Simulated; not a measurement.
# V_O-Zn_Mg in MgO (Fm-3m), charge +3

How does the lattice of MgO (Fm-3m) respond to V_O-Zn_Mg at charge +3, and which states lie at the filling edge? The model is a cell of 54 host atoms with 1 site emptied and Zn put on another atom's site.

Method: plane-wave PAW DFT, r2SCAN; relaxation and single points of a defect supercell at fixed charge in a uniform background.

## (1) The starting structure

The cell holds 53 atoms: 26 Mg, 26 O and 1 Zn. Its edges and angles: a = 8.925 Å, b = 8.925 Å, c = 8.925 Å, α = 60.0°, β = 60.0°, γ = 60.0°. It derives from MgO (space group Fm-3m). Nearest the centre at fractional (0.417, 0.583, 0.583): Zn34 at 1.05 Å, Mg28 at 2.35 Å, Mg32 at 2.35 Å, O12 at 2.35 Å, Mg46 at 2.35 Å, Mg50 at 2.35 Å, O29 at 2.35 Å, O16 at 2.35 Å. The cell carries charge +3.

Structure file:

```xyz
53
Lattice="0.0000 6.3112 6.3112 6.3112 0.0000 6.3112 6.3112 6.3112 0.0000" Properties=species:S:1:pos:R:3 pbc="T T T"
Mg    0.0000    0.0000    0.0000
O     2.1037    2.1037    2.1037
Mg    2.1037    2.1037    0.0000
O     4.2075    4.2075    2.1037
Mg    4.2075    4.2075    0.0000
O     6.3112    6.3112    2.1037
Mg    2.1037    0.0000    2.1037
O     4.2075    2.1037    4.2075
Mg    4.2075    2.1037    2.1037
O     6.3112    4.2075    4.2075
Mg    6.3112    4.2075    2.1037
O     8.4150    6.3112    4.2075
Mg    4.2075    0.0000    4.2075
O     6.3112    2.1037    6.3112
Mg    6.3112    2.1037    4.2075
O     8.4150    4.2075    6.3112
Mg    8.4150    4.2075    4.2075
O    10.5187    6.3112    6.3112
Mg    0.0000    2.1037    2.1037
O     2.1037    4.2075    4.2075
Mg    2.1037    4.2075    2.1037
O     4.2075    6.3112    4.2075
Mg    4.2075    6.3112    2.1037
O     6.3112    8.4150    4.2075
Mg    2.1037    2.1037    4.2075
O     4.2075    4.2075    6.3112
Mg    4.2075    4.2075    4.2075
Mg    6.3112    6.3112    4.2075
O     8.4150    8.4150    6.3112
Mg    4.2075    2.1037    6.3112
O     6.3112    4.2075    8.4150
Mg    6.3112    4.2075    6.3112
O     8.4150    6.3112    8.4150
Zn    8.4150    6.3112    6.3112
O    10.5187    8.4150    8.4150
Mg    0.0000    4.2075    4.2075
O     2.1037    6.3112    6.3112
Mg    2.1037    6.3112    4.2075
O     4.2075    8.4150    6.3112
Mg    4.2075    8.4150    4.2075
O     6.3112   10.5187    6.3112
Mg    2.1037    4.2075    6.3112
O     4.2075    6.3112    8.4150
Mg    4.2075    6.3112    6.3112
O     6.3112    8.4150    8.4150
Mg    6.3112    8.4150    6.3112
O     8.4150   10.5187    8.4150
Mg    4.2075    4.2075    8.4150
O     6.3112    6.3112   10.5187
Mg    6.3112    6.3112    8.4150
O     8.4150    8.4150   10.5187
Mg    8.4150    8.4150    8.4150
O    10.5187   10.5187   10.5187
```

Known beforehand: the electronic dielectric constant, 3.24, and the static one, 10.37, from a response run on this crystal (DFPT, PBEsol) at that run's own cell.

The cell's shortest repeat is 8.9 Å.

The run is spin-polarised, with the moment locked to 1 μB.

## (2) Relaxing the atoms, r2SCAN

Random displacements of about 0.05 Å break the site symmetry at the start, so that the relaxation can reach a distorted minimum if there is one. Forces are taken at one point at (¼, ¼, ¼). The cell holds 3 electrons fewer than the neutral one, with a uniform background that keeps it neutral on the whole. The electron count is odd, so at least one spin is unpaired; this run locks the moment at 1 μB.

The input, qp3_M1.relax/input.yaml:

```yaml
crystal:
  lattice:
    - [0.0, 2.10374764, 2.10374764]
    - [2.10374764, 0.0, 2.10374764]
    - [2.10374764, 2.10374764, 0.0]
  atoms:
    - { symbol: Mg, position: [0.0, 0.0, 0.0] }
    - { symbol: O, position: [0.5, 0.5, 0.5] }
  supercell: [3, 3, 3]
  defects: [{ vacancy: 27 }, { substitution: { at: 34, symbol: Zn } }]
total_charge: 3
basis:
  ecutwfc: 500
  xc_grid: 2
hamiltonian:
  xc: r2scan
  pseudopotentials: { kind: paw, paw: { folder: soft_1 } }
kpoints:
  mp_grid: { grid: [1, 1, 1], shift: [0.25, 0.25, 0.25] }
magnetization:
  spin_polarized: true
  initial_magnetization: 1
  spin_locking: { lock_magnetization: hard }
scf:
  occupations: { method: fixed }
  max_iter: 60
output:
  forces: true
  charged_corrections:
    epsilon: 3.24
    static_epsilon: 10.37
    defect_position: [0.416667, 0.583333, 0.583333]
relax:
  f_tol: 0.02
  max_steps: 80
  random_displacement: { amplitude: 0.05, seed: 3543 }
checkpoint:
  write: "../qp3_M1.relax.run"
  compress: false
  write_wavefunctions: true
  write_every: 100000
```

On the command line:

```sh
$ dft run input.yaml --threads 4 --pin off --max-ram 15073MiB --backend cpu --events-out ev --progress --plain --runs-dir out
```

Numbers of over 12 decimals in the logs are rounded to 6 here.

What it wrote:

```text
[... repeated set-up lines and file paths are left out, and long positions are rounded to six places ...]
Warning: This run holds its total moment fixed (magnetization.spin_locking.lock_magnetization: hard) and mixes its density by anderson or broyden (scf.mixing.algorithm, typed or taken by auto). [...]
Engine: dft, aarch64-unknown-linux-gnu
Pseudopotentials: kind: paw
Pseudopotential: Mg, paw, valence charge 10, recommended cutoff 500 eV (meta_gga), soft_1/Mg.paw
Pseudopotential: O, paw, valence charge 6, recommended cutoff 500 eV (meta_gga), soft_1/O.paw
Pseudopotential: Zn, paw, valence charge 12, recommended cutoff 500 eV (meta_gga), soft_1/Zn.paw
Functional definition: r2SCAN
  parameter k0 = 0.174
  parameter k1 = 0.065
  parameter a1 = 4.9479
  exchange = r2scan_x(k0 = k0, k1 = k1, a1 = a1)
  correlation = r2scan_c
Crystal: 53 atoms, lattice volume = 502.776 Å³
Basis set: ecut = 500 eV, 12675 PW (Γ), exchange–correlation on 144×144×144 points (8 copies of the dense FFT grid, shifted against one another)
Bands: 266, of which v1, the nominal top of the filled ones, is band 213 counted from 1 (212 counted from 0)
Symmetry: 1 space group operations
k-points: 1
Non-local potential: Mg, projectors of the file, l = 0: 3, l = 1: 2, l = 2: 1
Non-local potential: O, projectors of the file, l = 0: 2, l = 1: 2, l = 2: 1
Non-local potential: Zn, projectors of the file, l = 0: 2, l = 1: 2, l = 2: 3, l = 3: 1
PAW form: soft (Blöchl's): semilocal exchange-correlation on the pseudo side does not see the compensation charge
PAW frozen core: Mg, regenerated for the run's functional (the file was generated under x = pbe(κ = 0.804, μ = 0.219515), c = pbe(β = 0.066725))
PAW frozen core: O, regenerated for the run's functional (the file was generated under x = pbe(κ = 0.804, μ = 0.219515), c = pbe(β = 0.066725))
PAW frozen core: Zn, regenerated for the run's functional (the file was generated under x = pbe(κ = 0.804, μ = 0.219515), c = pbe(β = 0.066725))
PAW one-centre angular grid: Mg, 302 points (default); XC on 224 Gauss nodes
PAW one-centre angular grid: O, 302 points (default); XC on 160 Gauss nodes
PAW one-centre angular grid: Zn, 590 points (default); XC on 160 Gauss nodes
Initial density: superposition of atomic densities (chi_scale 0.1, normalization cell, long waves kept (reshape's long-wave potential 0.31 eV rms))
Starting moments: Σ|m| = 1 μB on 53 of 53 sites
Initial wavefunctions: pseudopotential atomic-orbital guess
Functional: x = r2scan, c = r2scan; τ floored in thin density (d = 2e-4 eV/Å³)
SCF iter   1: F=—  HF=-68296.606004 eV  |F-HF|=—  |Δ(HF+E_count)|=         —  Δρ=5.16e-2 (↑4.79e-2 ↓5.16e-2)  dr2=2.80e1  dr2_τ=4.19e-1  dr2_m=9.13e-2  M=1.000 μB ∫|m|=1.039 μB  β_m=1.20  ethr=3.10e-3  ⟨swp⟩=5.0  Hψ=1526  notcnv=0  defer=100
preconditioner: auto → Resta (q_TF=auto, 2.653 Å⁻¹)  ε∞=3.1  [insulator: Δε(μ)=0.019 eV  Ē_g=16.687 eV  n_scr=168 (ndim 8)  ℏωp=24.4 eV  f_vac=0.000  ε∞_Penn≈3.1]
spin=Collinear: Resta preconditioning applied to the charge; magnetization (m = ρ↑ − ρ↓) channel mixes plain (no charge-response kernel on spin).
SCF iter   2: F=—  HF=-68298.846037 eV  |F-HF|=—  |Δ(HF+E_count)|=    2.24e0  Δρ=3.38e-2 (↑3.38e-2 ↓3.30e-2)  dr2=1.37e1  dr2_τ=8.99e-2  dr2_m=3.14e-3  M=1.000 μB ∫|m|=1.170 μB  β_m=1.20  ethr=3.10e-3  ⟨swp⟩=2.0  Hψ=918  notcnv=0  defer=100  κ⁻¹=1.0e0(r=1)
SCF iter   3: F=—  HF=-68302.106545 eV  |F-HF|=—  |Δ(HF+E_count)|=    3.26e0  Δρ=1.09e-2 (↑9.66e-3 ↓1.09e-2)  dr2=1.56e0  dr2_τ=2.24e-2  dr2_m=1.18e-2  M=1.000 μB ∫|m|=1.209 μB  β_m=1.20  ethr=3.10e-3  ⟨swp⟩=3.0  Hψ=950  notcnv=0  defer=101  κ⁻¹=6.0e-2(r=2)
SCF iter   4: F=—  HF=-68303.099275 eV  |F-HF|=—  |Δ(HF+E_count)|=   9.93e-1  Δρ=5.82e-3 (↑5.05e-3 ↓5.82e-3)  dr2=3.01e-1  dr2_τ=7.64e-3  dr2_m=1.92e-2  M=1.000 μB ∫|m|=1.199 μB  β_m=1.20  ethr=3.68e-4  ⟨swp⟩=2.5  Hψ=742  notcnv=0  defer=103  κ⁻¹=4.0e-2(r=3)
SCF iter   5: F=—  HF=-68303.301222 eV  |F-HF|=—  |Δ(HF+E_count)|=   2.02e-1  Δρ=3.78e-3 (↑3.50e-3 ↓3.78e-3)  dr2=1.46e-1  dr2_τ=2.00e-3  dr2_m=1.28e-3  M=1.000 μB ∫|m|=1.196 μB  β_m=1.20  ethr=7.07e-5  ⟨swp⟩=2.0  Hψ=622  notcnv=0  defer=103  κ⁻¹=3.6e-3(r=4)
SCF iter   6: F=—  HF=-68303.357008 eV  |F-HF|=—  |Δ(HF+E_count)|=   5.58e-2  Δρ=3.41e-3 (↑1.53e-3 ↓3.41e-3)  dr2=7.81e-2  dr2_τ=1.92e-3  dr2_m=1.13e-2  M=1.000 μB ∫|m|=1.197 μB  β_m=1.20  ethr=3.44e-5  ⟨swp⟩=2.5  Hψ=866  notcnv=0  defer=103  κ⁻¹=2.2e-3(r=5)
SCF iter   7: F=—  HF=-68303.365915 eV  |F-HF|=—  |Δ(HF+E_count)|=   8.91e-3  Δρ=1.32e-3 (↑9.75e-4 ↓1.32e-3)  dr2=1.68e-2  dr2_τ=2.14e-4  dr2_m=8.09e-4  M=1.000 μB ∫|m|=1.193 μB  β_m=1.20  ethr=1.84e-5  ⟨swp⟩=2.0  Hψ=539  notcnv=0  defer=103  κ⁻¹=6.5e-4(r=6)
SCF iter   8: F=—  HF=-68303.371789 eV  |F-HF|=—  |Δ(HF+E_count)|=   5.87e-3  Δρ=5.79e-4 (↑4.66e-4 ↓5.79e-4)  dr2=2.81e-3  dr2_τ=5.46e-5  dr2_m=1.14e-4  M=1.000 μB ∫|m|=1.193 μB  β_m=1.20  ethr=3.96e-6  ⟨swp⟩=2.0  Hψ=618  notcnv=0  defer=103  κ⁻¹=1.4e-4(r=7)
SCF iter   9: F=—  HF=-68303.374731 eV  |F-HF|=—  |Δ(HF+E_count)|=   2.94e-3  Δρ=4.10e-4 (↑3.36e-4 ↓4.10e-4)  dr2=1.45e-3  dr2_τ=2.24e-5  dr2_m=2.38e-5  M=1.000 μB ∫|m|=1.192 μB  β_m=1.20  ethr=6.62e-7  ⟨swp⟩=2.0  Hψ=708  notcnv=0  defer=103  κ⁻¹=2.7e-5(r=8)
SCF iter  10: F=—  HF=-68303.376811 eV  |F-HF|=—  |Δ(HF+E_count)|=   2.08e-3  Δρ=2.53e-4 (↑1.59e-4 ↓2.53e-4)  dr2=5.75e-4  dr2_τ=5.99e-6  dr2_m=2.95e-5  M=1.000 μB ∫|m|=1.191 μB  β_m=1.20  ethr=3.41e-7  ⟨swp⟩=2.0  Hψ=865  notcnv=0  defer=103  κ⁻¹=1.1e-5(r=8)
SCF iter  11: F=—  HF=-68303.377080 eV  |F-HF|=—  |Δ(HF+E_count)|=   2.69e-4  Δρ=1.52e-4 (↑1.16e-4 ↓1.52e-4)  dr2=2.36e-4  dr2_τ=1.64e-6  dr2_m=6.73e-6  M=1.000 μB ∫|m|=1.191 μB  β_m=1.20  ethr=1.35e-7  ⟨swp⟩=2.0  Hψ=813  notcnv=0  defer=103  κ⁻¹=8.7e-5(r=8)
SCF iter  12: F=—  HF=-68303.377122 eV  |F-HF|=—  |Δ(HF+E_count)|=   4.12e-5  Δρ=9.65e-5 (↑7.77e-5 ↓9.65e-5)  dr2=9.55e-5  dr2_τ=8.95e-7  dr2_m=1.70e-6  M=1.000 μB ∫|m|=1.191 μB  β_m=1.20  ethr=5.56e-8  ⟨swp⟩=2.0  Hψ=622  notcnv=0  defer=103  κ⁻¹=5.9e-5(r=8)
SCF iter  13: F=—  HF=-68303.377170 eV  |F-HF|=—  |Δ(HF+E_count)|=   4.84e-5  Δρ=4.48e-5 (↑3.88e-5 ↓4.48e-5)  dr2=1.58e-5  dr2_τ=4.50e-7  dr2_m=1.37e-6  M=1.000 μB ∫|m|=1.191 μB  β_m=1.20  ethr=2.25e-8  ⟨swp⟩=2.0  Hψ=811  notcnv=0  defer=103  κ⁻¹=3.4e-5(r=8)
SCF iter  14: F=—  HF=-68303.377184 eV  |F-HF|=—  |Δ(HF+E_count)|=   1.37e-5  Δρ=2.68e-5 (↑2.63e-5 ↓2.68e-5)  dr2=7.20e-6  dr2_τ=9.31e-8  dr2_m=1.11e-7  M=1.000 μB ∫|m|=1.192 μB  β_m=1.20  ethr=2.35e-9  ⟨swp⟩=3.0  Hψ=1390  notcnv=0  κ⁻¹=5.1e-5(r=8)
[...]
SCF iter   4: F=—  HF=-68305.716302 eV  |F-HF|=—  |Δ(HF+E_count)|=   1.36e-5  Δρ=8.35e-5 (↑7.84e-5 ↓8.35e-5)  dr2=7.44e-5  dr2_τ=1.05e-6  dr2_m=5.10e-7  M=1.000 μB ∫|m|=1.213 μB  β_m=1.20  ethr=3.60e-8  ⟨swp⟩=2.0  Hψ=568  notcnv=0  defer=98  κ⁻¹=2.1e-2(r=3)
SCF iter   5: F=—  HF=-68305.716873 eV  |F-HF|=—  |Δ(HF+E_count)|=   5.71e-4  Δρ=5.72e-5 (↑3.28e-5 ↓5.72e-5)  dr2=2.75e-5  dr2_τ=6.21e-7  dr2_m=2.98e-6  M=1.000 μB ∫|m|=1.214 μB  β_m=1.20  ethr=1.75e-8  ⟨swp⟩=2.0  Hψ=775  notcnv=0  defer=98  κ⁻¹=6.3e-3(r=4)
SCF iter   6: F=—  HF=-68305.716876 eV  |F-HF|=—  |Δ(HF+E_count)|=   2.48e-6  Δρ=1.61e-5 (↑1.37e-5 ↓1.61e-5)  dr2=2.71e-6  dr2_τ=6.01e-8  dr2_m=1.82e-7  M=1.000 μB ∫|m|=1.213 μB  β_m=1.20  ethr=6.46e-9  ⟨swp⟩=2.0  Hψ=581  notcnv=0  defer=98  κ⁻¹=3.2e-3(r=5)
SCF iter   7: F=—  HF=-68305.716877 eV  |F-HF|=—  |Δ(HF+E_count)|=   1.05e-6  Δρ=9.69e-6 (↑7.82e-6 ↓9.69e-6)  dr2=1.05e-6  dr2_τ=1.23e-8  dr2_m=2.75e-8  M=1.000 μB ∫|m|=1.214 μB  β_m=1.20  ethr=6.37e-10  ⟨swp⟩=2.0  Hψ=775  notcnv=0  defer=98  κ⁻¹=3.1e-4(r=6)
SCF iter   8: F=—  HF=-68305.716877 eV  |F-HF|=—  |Δ(HF+E_count)|=   2.47e-7  Δρ=6.44e-6 (↑4.41e-6 ↓6.44e-6)  dr2=3.70e-7  dr2_τ=5.31e-9  dr2_m=2.13e-8  M=1.000 μB ∫|m|=1.213 μB  β_m=1.20  ethr=2.48e-10  ⟨swp⟩=2.0  Hψ=550  notcnv=0  defer=98  κ⁻¹=8.2e-5(r=7)
SCF iter   9: F=—  HF=-68305.716877 eV  |F-HF|=—  |Δ(HF+E_count)|=   5.29e-8  Δρ=2.91e-6 (↑2.39e-6 ↓2.91e-6)  dr2=8.09e-8  dr2_τ=1.33e-9  dr2_m=6.69e-9  M=1.000 μB ∫|m|=1.213 μB  β_m=1.20  ethr=2.35e-11  ⟨swp⟩=2.0  Hψ=1501  notcnv=0  κ⁻¹=5.6e-5(r=8)
SCF iter  10: F=-68305.716877 eV  HF=-68305.716877 eV  |F-HF|=3.42e-9  |Δ(HF+E_count)|=   1.89e-8  Δρ=1.03e-6 (↑8.13e-7 ↓1.03e-6)  dr2=1.06e-8  dr2_τ=2.14e-10  dr2_m=3.04e-10  M=1.000 μB ∫|m|=1.214 μB  ethr=1.90e-11  ⟨swp⟩=3.0  Hψ=1182  notcnv=0
SCF 7 converged in 10 iterations: F = -68305.716877 eV  dr2 = 1.06e-8
relax step   7: F+E_penalty+E_count = -68305.71687722 eV  Δ(F+E_penalty+E_count) = -1.607e-4 eV  max|allowed force component| = 1.360e-2 eV/Å  Δτ_max = 0.0041 Å  (10 SCF iters, accepted)
NSCF: frozen V_eff on 1 k-points
the band table was solved once a step of the walk had ended and its energy, with any forces and stress, was formed, with the checks that follow a solve (2231 applications of the Hamiltonian). They found nothing against the state; [...]
iter 1 solved again at ethr=2.50e-12 eV; its pass at ethr=3.10e-3 eV (dr2=1.06e-8 eV) is discarded
SCF iter   1: F=—  HF=-68305.716877 eV  |F-HF|=—  |Δ(HF+E_count)|=         —  Δρ=1.03e-6 (↑8.13e-7 ↓1.03e-6)  dr2=1.06e-8  dr2_τ=2.15e-10  dr2_m=3.04e-10  M=1.000 μB ∫|m|=1.214 μB  β_m=1.20  ethr=2.50e-12  ⟨swp⟩=3.0  Hψ=1906  notcnv=0
SCF iter   2: F=-68305.716877 eV  HF=-68305.716877 eV  |F-HF|=3.14e-9  |Δ(HF+E_count)|=   2.85e-9  Δρ=6.36e-7 (↑6.36e-7 ↓6.02e-7)  dr2=4.71e-9  dr2_τ=1.02e-10  dr2_m=1.24e-11  M=1.000 μB ∫|m|=1.214 μB  ethr=2.49e-12  ⟨swp⟩=2.0  Hψ=965  notcnv=0
SCF 8 converged in 2 iterations: F = -68305.716877 eV  dr2 = 4.71e-9
NSCF: frozen V_eff on 1 k-points
the band table was solved once a step of the walk had ended and its energy, with any forces and stress, was formed, with the checks that follow a solve (1575 applications of the Hamiltonian). They found nothing against the state; [...]
SCF converged after 2 iterations
Stability not checked: this state was not tested for a lower state beside it, because the mixer in use, unlike msr1, does not test its closes by its own steps (another_mixer; see scf.mixing.algorithm and scf.lower_state_search)
Magnetization: 1.0000 μB (213.0000 up, 212.0000 down)
Absolute magnetization: 1.2135 μB (∫|ρ↑−ρ↓|, with the PAW one-centre terms)
Spin contamination: 0.0041 ħ² per cell (⟨S²⟩ above its minimum at these occupations)
Per-site moments (μB) at R_I (Å): [(-1.6655308024273706e-5, 0.852184), (0.036340, 0.864618), (0.000544347, 0.854047), [... 50 left out ...]
Free energy (F): -68305.716877 eV
Harris-Foulkes:  -68305.716877 eV  (|F-HF|=3.14e-9)
Internal energy: -68305.716877 eV  (E = F + TS)
E sigma→0 (E₀):  -68305.716877 eV
Fermi energy:    7.587881 (↑ 7.553645, ↓ 7.587881) eV
--- Per-component energies (eV) ---
  E_band       = -8112.679036
  E_kinetic    = 6461.676639
  E_local      = -46661.396322  (includes V_loc(G=0)·N_el)
  E_nonlocal   = 7234.329718
  E_hartree    = 15718.169794
  E_xc         = -2606.573086
  E_vxc        = -3706.281890  (∫ρ·V_xc dr)
  E_paw        = -14112.079526  (= ΣΔE_a)
  E_vpaw       = -3114.051680  (= ΣTr[D̂ρ^β])
  E_aug_tail   = 0.006978  (compensation charges beyond the density's cutoff)
  E_vtau       = 236.697983  (kinetic-family band-sum trace: ∫τ·v_τ [+ j·A + Jᵃ·Aᵃ] dr)
  E_ewald      = -34338.156575
  E_core_change = -1.694496  (= ΣΔE_core)
  E_smearing   = -0.000000  (= −TS)
  E_closure    = -0.000000  (closes the sum)
  E_deformation_potential = 54.379137  (in the stress; not in F)
  Σ components = -68305.716877   (vs F -68305.716877, Δ=0.00e0)
--- Forces (eV/Å), atoms counted from 1 ---
  atom   1  Mg    -0.00404967     0.00031493    -0.00712928
  atom   2  O      0.00152083    -0.00197919    -0.00092336
  [... 9 atoms left out ...]
  atom  12  O     -0.00260650     0.00346369    -0.00671532
  [... 3 atoms left out ...]
  atom  16  O      0.00269353    -0.00743824     0.00364837
  [... 8 atoms left out ...]
  atom  25  Mg     0.00711491    -0.00737612    -0.00137545
  [... 2 atoms left out ...]
  atom  28  Mg     0.00828112     0.00079463     0.00278487
  atom  29  O     -0.00218810    -0.00649291    -0.00154521
  [... 2 atoms left out ...]
  atom  32  Mg     0.00660201     0.00086399     0.00358632
  atom  33  O      0.00534252     0.00109452    -0.00994470
  atom  34  Zn     0.00163060    -0.00143296    -0.00182893
  [... 11 atoms left out ...]
  atom  46  Mg    -0.00107168     0.00067849    -0.00018244
  [... 3 atoms left out ...]
  atom  50  Mg    -0.00346348    -0.00259247     0.00243030
  [... 3 atoms left out ...]
  max |Σ_I F_I| component: 3.58e-3 eV/Å
--- Charged-cell corrections in eV (Makov–Payne, q = +3.000 e, ε = 10.370) ---
  F (periodic)     = -68305.716877  (uncorrected; the corrections below are reported, never added to it)
  E_corr1          = +2.269692  (monopole, q²α_M/2εL)
  F Makov-Payne    = -68303.447185  (F + E_corr1; no measured alignment; for a localised charge, not one spread in a band: unchecked)
  no potential alignment in this run, which stands beside a crystal: run the host's input off dft write-host-input, and read the two finished runs by dft place-levels (neither reads a slab, a wire or a sheet, whose cell leaves a vacuum)
--- Band table (eV) ---
  k-point 0 ↑: bands = ["-67.3938", "-67.3859", "-67.3843", "-67.3817", [... 258 left out ...] "21.1163", "21.1349", "21.1719", "21.2503"]
  k-point 0 ↓: bands = ["-67.3938", "-67.3862", "-67.3847", "-67.3821", [... 258 left out ...] "21.1472", "21.1503", "21.1824", "21.2759"]
--- Relaxed structure (7 steps of the walk, 7 accepted, 0 SCFs on fresh bases) ---
  F+E_penalty+E_count = -68305.71687722 eV   max|allowed force component| = 1.360e-2 eV/Å
  atoms:
    - { symbol: Mg, position: [-0.000913, 0.000399, 0.001153] }
    - { symbol: O, position: [0.165912, 0.165994, 0.166796] }
    [... 9 atoms left out ...]
    - { symbol: O, position: [0.176314, 0.502611, 0.824078] }
    [... 3 atoms left out ...]
    - { symbol: O, position: [0.176374, 0.823234, 0.503384] }
    [... 8 atoms left out ...]
    - { symbol: Mg, position: [0.332492, 0.331534, 0.002533] }
    [... 2 atoms left out ...]
    - { symbol: Mg, position: [0.321060, 0.317783, 0.679452] }
    - { symbol: O, position: [0.496211, 0.503065, 0.823936] }
    [... 2 atoms left out ...]
    - { symbol: Mg, position: [0.321067, 0.678669, 0.318546] }
    - { symbol: O, position: [0.496284, 0.823194, 0.503728] }
    - { symbol: Zn, position: [0.321272, 0.678114, 0.678854] }
    [... 11 atoms left out ...]
    - { symbol: Mg, position: [0.681654, 0.317692, 0.679361] }
    [... 3 atoms left out ...]
    - { symbol: Mg, position: [0.681673, 0.678594, 0.318440] }
    [... 3 atoms left out ...]
```

Wall time 3.6 min (4 threads of Arm Neoverse V2, shared host); peak memory 2.4 GiB; 14 min of CPU time.

Step by step:

```csv
step,energy less that of the first step (eV),largest force component (eV/Å)
1,0.0000,3.1430
2,-1.8586,0.8956
3,-2.2804,0.5717
4,-2.3301,0.0920
5,-2.3380,0.0646
6,-2.3395,0.0286
7,-2.3397,0.0136
```

The atoms that moved most (Å, from the sites as typed, ahead of the random displacement, the mean shift of all atoms taken out):

```csv
atom,dx,dy,dz,length
Mg44,-0.178,0.002,0.002,0.178
Mg50,-0.019,-0.001,0.173,0.174
Mg46,-0.019,0.173,-0.001,0.174
Mg32,-0.018,-0.173,0.001,0.174
Mg28,-0.018,0.001,-0.173,0.173
Zn34,0.148,-0.001,-0.001,0.148
O29,-0.041,-0.085,-0.001,0.094
O33,-0.041,-0.002,-0.084,0.094
```

The largest force component ends at 0.0136 eV/Å, within the tolerance of 0.02 eV/Å. The energy fell by 2.34 eV, counted from the randomly displaced start.

The atoms nearest to the centre after the run:

```csv
atom,distance (Å)
Zn34,1.201
O33,2.256
O16,2.259
O29,2.260
O12,2.264
Mg50,2.513
Mg32,2.513
Mg46,2.517
Mg28,2.518
```

(Continued in part 2 of 2.)

[Logs are printed without paths, hosts, clocks, repeated set-up lines and the standing remarks that a program may print on its own settings, such as how far it seeks lower states.]

[Hosts, paths, dates, database ids (printed as entryN), source tags and the programs' standing remarks are cut or masked in the printed files.]

[A defect's name tells the site on which it was built; relaxed atoms can leave that site.]

[For some hosts the program warned that the k-mesh of the response run may be too coarse for force constants and the static dielectric constant; such warnings are not shown here.]
